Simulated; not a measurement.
Records of electronic-structure calculations.

```cif
data_ceo
_symmetry_space_group_name_H-M 'Fm-3m'
_symmetry_Int_Tables_number 225
_cell_length_a 4.9569
_cell_length_b 4.9569
_cell_length_c 4.9569
_cell_angle_alpha 90.000
_cell_angle_beta 90.000
_cell_angle_gamma 90.000
_cell_volume 121.80
loop_
_atom_site_label
_atom_site_type_symbol
_atom_site_symmetry_multiplicity
_atom_site_Wyckoff_symbol
_atom_site_fract_x
_atom_site_fract_y
_atom_site_fract_z
_atom_site_occupancy
Ce1 Ce 4 a 0.00000 0.00000 0.00000 1
O1 O 4 b 0.50000 0.00000 0.00000 1
_calc_subject 'CeO (Fm-3m): phonons and vibrational spectra'
_calc_method 'DFT PBEsol+U, scalar-relativistic, plane waves, PAW'
_calc_program 'unnamed code'
_calc_settings_of_one_run 'cutoff 420 eV, 12×12×12 k-mesh, 4×4×4 q-mesh, Gaussian occupations, smearing width 0.01 eV, U eff Ce: 5.0 eV, Hubbard terms Ce f U_eff 5 eV'
_calc_cost '2 runs, 2.9 min in all on 8 threads of Intel Xeon Platinum 8488C (Sapphire Rapids), shared host (the runs of this entry)'
_calc_notes 'In doubt: warnings of the run leave room for a lower electronic state, so energies may not be the lowest and differences between runs may mislead. This run has no spin polarisation, although Ce can carry a moment. The program’s warnings: filled band counts differ across k points, minimisation begun and phonon interpolation lacks dipole term. With no gap, or one that is small against the smearing, the frequencies hang on the k mesh and the smearing, most of all near Kohn anomalies. The phonon runs are without spin polarisation, although Ce often carries a moment. Spin-orbit coupling is left out, which can matter for the heavy elements here. These are harmonic frequencies at zero temperature: anharmonic shifts, linewidths and thermal expansion are left out.'
_calc_space_group_within_0p01_a 'Fm-3m'
_calc_volume_per_atom '15.2 Å³'
_calc_electronic_character 'no gap on this mesh'
_calc_highest_optical_mode_at_the_zone_centre_no_lo_to_term '376 cm⁻¹'
_calc_lowest_optical_zone_centre_mode '376 cm⁻¹'
_calc_lowest_mode_on_the_q_mesh_acoustic_modes_at_gamma_apart '80.5 cm⁻¹'
_calc_highest_frequency_on_the_path_or_at_a_solved_wavevector '410 cm⁻¹'
_calc_zero_point_energy_per_atom '45.9 meV'
_calc_heat_capacity_at_300_k '21.8 J/(mol atoms K)'
_calc_vibrational_entropy_at_300_k '26.0 J/(mol atoms K)'
_calc_debye_temperature_second_moment '510 K'
_calc_imaginary_modes_on_the_4x4x4_q_mesh 'none'
```

[Logs are printed without paths, hosts, clocks, repeated set-up lines and the standing remarks that a program may print on its own settings, such as how far it seeks lower states.]

[Hosts, paths, dates, database ids (printed as entryN), source tags and the programs' standing remarks are cut or masked in the printed files.]
